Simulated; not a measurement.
# GdCoC2: which magnetic order is lowest

Does GdCoC2 prefer parallel or opposed moments?

Method: PBE with U = 6 eV on Gd f; plane-wave spin-polarised DFT, collinear, PAW, self-consistent single point; PAW set soft_1.

This is a report of a sequence of runs, with most program output left out.

## Step 1: The structure

It takes space group Amm2 (No. 38, orthorhombic). Conventional cell: a = 3.643 Å, b = 4.484 Å, c = 6.004 Å, α = 90.00°, β = 90.00°, γ = 90.00°. Nearest to Gd lie 8 C at 2.66 to 2.68 Å and 6 Co at 2.94 to 2.97 Å. Nearest to Co lie 4 C at 1.93 to 1.97 Å and 6 Gd at 2.94 to 2.97 Å. C has 1 C at 1.37 Å and 2 Co at 1.93 to 1.97 Å and 4 Gd at 2.66 to 2.68 Å nearest. Farther neighbours are not listed.

Structure file:

```cif
data_structure
_symmetry_space_group_name_H-M 'P 1'
_symmetry_Int_Tables_number 1
_cell_length_a 3.6430
_cell_length_b 3.7467
_cell_length_c 3.7467
_cell_angle_alpha 73.506
_cell_angle_beta 90.000
_cell_angle_gamma 90.000
_cell_volume 49.04
loop_
_atom_site_label
_atom_site_type_symbol
_atom_site_fract_x
_atom_site_fract_y
_atom_site_fract_z
_atom_site_occupancy
Gd1 Gd 0.00000 0.00388 0.00388 1
Co2 Co 0.50000 0.38828 0.38828 1
C3 C 0.50000 0.84969 0.54313 1
C4 C 0.50000 0.54313 0.84969 1
```

## Step 2: Run 1 (ferro ++)

A self-consistent run from these starting moments shows which magnetic state they lead to.

All moments start parallel, the simplest order.

input.yaml reads:

```yaml
crystal:
  lattice:
    - [3.64299258, 0.0, 0.0]
    - [0.0, 2.241891455, 3.00195004]
    - [0.0, -2.241891455, 3.00195004]
  atoms:
    - { symbol: Gd, position: [0.0, 0.00388472, 0.00388472], spin: 7.0 }
    - { symbol: Co, position: [0.5, 0.38828412, 0.38828412], spin: 2.0 }
    - { symbol: C, position: [0.5, 0.84968538, 0.54313322] }
    - { symbol: C, position: [0.5, 0.54313322, 0.84968538] }
magnetization:
  spin_polarized: true
kpoints:
  mp_grid: { grid: [8, 8, 8] }
hamiltonian:
  xc: pbe
  hubbard:
    sites: [{ species: Gd, l: f, u_eff: 6.0 }]
    projectors: ortho-atomic
  pseudopotentials: { kind: paw, paw: { folder: soft_1 } }
scf:
  occupations: { method: fermi_dirac, width: 0.05 }
  lower_state_search: "off"
checkpoint:
  write: ground.run
  compress: false
  write_wavefunctions: false
  write_every: 100000
```

Launch:

```bash
$ dft run input.yaml --threads 4 --pin off --max-ram 8192MiB --backend cpu --events-out ev --progress --plain --runs-dir out
```

The job ended after 12 s (4 threads of Intel Xeon Platinum 8488C (Sapphire Rapids), shared host; peak memory 0.67 GiB).

Site moment by atom:

```
atom  site moment (μB)
 Gd1              6.99
 Co2             -0.11
  C3             -0.01
  C4             -0.01
```

The run ends ferromagnetic, with moments up to 6.99 μB; some typed moments fell under 0.15 μB.

## Step 3: Start 2: antiferro q=(0,0,1/2) +−+−

Wavevectors q are in fractions of the reciprocal vectors of the first cell as typed.

Opposed moments come next; the k mesh has the same density, so that energies compare.

This order needs a doubled cell of 8 atoms.

input.yaml, the sections that differ from step 2:

```yaml
crystal:
  lattice:
    - [3.64299258, 0.0, 0.0]
    - [0.0, 2.241891455, 3.00195004]
    - [0.0, -4.48378291, 6.00390008]
  atoms:
    - { symbol: Gd, position: [0.0, 0.00388472, 0.00194236], spin: 7.0 }
    - { symbol: Gd, position: [0.0, 0.00388472, 0.50194236], spin: -7.0 }
    - { symbol: Co, position: [0.5, 0.38828412, 0.19414206], spin: 2.0 }
    - { symbol: Co, position: [0.5, 0.38828412, 0.69414206], spin: -2.0 }
    - { symbol: C, position: [0.5, 0.84968538, 0.27156661] }
    - { symbol: C, position: [0.5, 0.84968538, 0.77156661] }
    - { symbol: C, position: [0.5, 0.54313322, 0.42484269] }
    - { symbol: C, position: [0.5, 0.54313322, 0.92484269] }
kpoints:
  mp_grid: { grid: [8, 8, 4] }
output:
  write_density: true
  write_potential: true
  elf: true
  volumetric_format: npy
# magnetization, hamiltonian, scf, checkpoint: as in step 2
```

It took 24 s on 4 threads; peak memory 1.1 GiB.

Site moment by atom:

```
atom  site moment (μB)
 Gd1              6.98
 Gd2             -6.98
 Co3             -0.07
 Co4              0.07
  C5              0.00
  C6              0.00
  C7              0.01
  C8             -0.01
```

The run ends antiferromagnetic, with moments up to 6.98 μB; some typed moments fell under 0.15 μB, 0.718 meV an atom above the first run in free energy.

## Step 4: Order 3, typed as antiferro q=(1/2,1/2,1/2) +−+−

The density is converged from the given moments; the state reached depends on that start.

The cell is doubled to 8 atoms to hold this order.

This run holds the same structure in another cell (a 3.643 → 7.286 Å, b 3.747 → 5.226 Å, c 7.493 → 5.226 Å, α 73.5 → 50.8°, β 90.0 → 45.8°, γ 90.0 → 45.8°).

input.yaml, the sections that differ from step 3:

```yaml
crystal:
  lattice:
    - [7.28598516, 0.0, 0.0]
    - [3.64299258, 2.241891455, 3.00195004]
    - [3.64299258, -2.241891455, 3.00195004]
  atoms:
    - { symbol: Gd, position: [0.99611528, 0.00388472, 0.00388472], spin: 7.0 }
    - { symbol: Gd, position: [0.49611528, 0.00388472, 0.00388472], spin: -7.0 }
    - { symbol: Co, position: [0.86171588, 0.38828412, 0.38828412], spin: 2.0 }
    - { symbol: Co, position: [0.36171588, 0.38828412, 0.38828412], spin: -2.0 }
    - { symbol: C, position: [0.5535907, 0.84968538, 0.54313322] }
    - { symbol: C, position: [0.0535907, 0.84968538, 0.54313322] }
    - { symbol: C, position: [0.5535907, 0.54313322, 0.84968538] }
    - { symbol: C, position: [0.0535907, 0.54313322, 0.84968538] }
kpoints:
  mp_grid: { grid: [4, 8, 8] }
# magnetization, hamiltonian, scf, checkpoint: as in step 3
# output: removed
```

It took 18 s on 4 threads; peak memory 1 GiB.

Site moment by atom:

```
atom  site moment (μB)
 Gd1              6.98
 Gd2             -6.98
 Co3              0.00
 Co4              0.00
  C5              0.00
  C6              0.00
  C7              0.00
  C8              0.00
```

The run ends antiferromagnetic, with moments up to 6.98 μB; some typed moments fell under 0.15 μB, 1.17 meV an atom above the first run in free energy.

## Step 5: Order 4, typed as antiferro q=(1/2,0,0) +−+−

This order needs a doubled cell of 8 atoms.

This run holds the same structure in another cell (b 5.226 → 3.747 Å, c 5.226 → 3.747 Å, α 50.8 → 73.5°, β 45.8 → 90.0°, γ 45.8 → 90.0°).

input.yaml, the sections that differ from step 4:

```yaml
crystal:
  lattice:
    - [7.28598516, 0.0, 0.0]
    - [0.0, 2.241891455, 3.00195004]
    - [0.0, -2.241891455, 3.00195004]
  atoms:
    - { symbol: Gd, position: [0.0, 0.00388472, 0.00388472], spin: 7.0 }
    - { symbol: Gd, position: [0.5, 0.00388472, 0.00388472], spin: -7.0 }
    - { symbol: Co, position: [0.25, 0.38828412, 0.38828412], spin: 2.0 }
    - { symbol: Co, position: [0.75, 0.38828412, 0.38828412], spin: -2.0 }
    - { symbol: C, position: [0.25, 0.84968538, 0.54313322] }
    - { symbol: C, position: [0.75, 0.84968538, 0.54313322] }
    - { symbol: C, position: [0.25, 0.54313322, 0.84968538] }
    - { symbol: C, position: [0.75, 0.54313322, 0.84968538] }
# magnetization, kpoints, hamiltonian, scf, checkpoint: as in step 4
```

Elapsed: 16 s, on 4 threads; peak memory 1 GiB; 64 s of CPU time.

The run ends antiferromagnetic, with moments up to 6.98 μB; some typed moments fell under 0.15 μB, 1.06 meV an atom above the first run in free energy.

## Step 6: Run 5 (antiferro q=(0,1/2,1/2) +−−+)

The cell is doubled to 8 atoms to hold this order.

This run holds the same structure in another cell (a 7.286 → 3.643 Å, b 3.747 → 7.493 Å, c 3.747 → 6.004 Å, α 73.5 → 36.8°).

input.yaml, the sections that differ from step 5:

```yaml
crystal:
  lattice:
    - [3.64299258, 0.0, 0.0]
    - [0.0, 4.48378291, 6.00390008]
    - [0.0, 0.0, 6.00390008]
  atoms:
    - { symbol: Gd, position: [0.0, 0.0, 0.00388472], spin: 7.0 }
    - { symbol: Gd, position: [0.0, 0.5, 0.00388472], spin: -7.0 }
    - { symbol: Co, position: [0.5, 0.0, 0.38828412], spin: -2.0 }
    - { symbol: Co, position: [0.5, 0.5, 0.38828412], spin: 2.0 }
    - { symbol: C, position: [0.5, 0.15327608, 0.54313322] }
    - { symbol: C, position: [0.5, 0.65327608, 0.54313322] }
    - { symbol: C, position: [0.5, 0.84672392, 0.84968538] }
    - { symbol: C, position: [0.5, 0.34672392, 0.84968538] }
kpoints:
  mp_grid: { grid: [8, 4, 8] }
# magnetization, hamiltonian, scf, checkpoint: as in step 5
```

Wall time 15 s (4 threads); peak memory 0.94 GiB.

The run ends antiferromagnetic, with moments up to 6.98 μB; some typed moments fell under 0.15 μB, 0.630 meV an atom above the first run in free energy.

## Step 7: Order 6, typed as antiferro q=(0,1/2,1/2) +−+−

The cell is doubled to 8 atoms to hold this order.

Changes to input.yaml since step 6:

```diff
@@ -8,4 +8,4 @@
     - { symbol: Gd, position: [0.0, 0.5, 0.00388472], spin: -7.0 }
-    - { symbol: Co, position: [0.5, 0.0, 0.38828412], spin: -2.0 }
-    - { symbol: Co, position: [0.5, 0.5, 0.38828412], spin: 2.0 }
+    - { symbol: Co, position: [0.5, 0.0, 0.38828412], spin: 2.0 }
+    - { symbol: Co, position: [0.5, 0.5, 0.38828412], spin: -2.0 }
     - { symbol: C, position: [0.5, 0.15327608, 0.54313322] }
```

Run time: 24 s. Hardware: 4 threads; peak memory 0.9 GiB.

The run ends antiferromagnetic, with moments up to 6.98 μB; some typed moments fell under 0.15 μB, 0.630 meV an atom above the first run in free energy.

## Step 8: The states side by side

Lowest of the starts tried; no proof of the ground state; magnetic atoms are those with over 0.25 μB in the lowest state with moments; «order kept» is no where a typed moment turned over or fell under 0.15 μB. Ranking, by row:

```
                   typed order        final state  order kept  energy over the lowest (meV an atom)  energy (meV a magnetic atom)  largest moment (μB)  net moment (μB a cell)  atoms
                      ferro ++      ferromagnetic          no                                     0                             0                6.985                   7.025      4
  antiferro q=(0,1/2,1/2) +-+-  antiferromagnetic          no                                  0.63                          2.52                 6.98                       0      8
  antiferro q=(0,1/2,1/2) +--+  antiferromagnetic          no                                  0.63                          2.52                 6.98                       0      8
    antiferro q=(0,0,1/2) +-+-  antiferromagnetic          no                                 0.718                         2.874                6.979                       0      8
    antiferro q=(1/2,0,0) +-+-  antiferromagnetic          no                                 1.062                          4.25                6.976                       0      8
antiferro q=(1/2,1/2,1/2) +-+-  antiferromagnetic          no                                  1.17                         4.681                6.975                       0      8
```

## Step 9: Results

```
lowest state found                : ferromagnetic (typed ferro ++)
largest site moment in that state : 6.99 μB
net moment a cell in that state   : 7.03 μB
next state                        : antiferromagnetic, 2.52 meV a magnetic atom higher
```

In words: Of the runs that finished, the ferromagnetic state from the start «ferro ++» lies lowest, with moments up to 6.99 μB, 2.5 meV a magnetic atom below the next, an antiferromagnetic state.

To bear in mind: Only free energies at a smearing of 0.05 eV are compared; with states at the Fermi level the differences shift at zero width. Only 5 distinct collinear end states were compared; further patterns, canted and longer-period orders are not in the ranking. The cell is a computed entry of a database, at its computed volume; whether it is the phase that this substance takes at low temperature was not checked, so the results belong to this structure alone. The program's own search for lower states was off in the run that this rests on. The 4f shell is half filled, so it carries no orbital moment to first order.

[Logs and program files are shortened in this print: banners, set-up blocks, solver, clock and traceback lines can be left out without a mark of their own.]

[Logs are printed without paths, hosts, clocks, repeated set-up lines and the standing remarks that a program may print on its own settings, such as how far it seeks lower states.]

[Hosts, paths, dates, database ids (printed as entryN), source tags and the programs' standing remarks are cut or masked in the printed files.]

[Where a cell is said to come from a database of computed structures, the database is the Materials Project.]
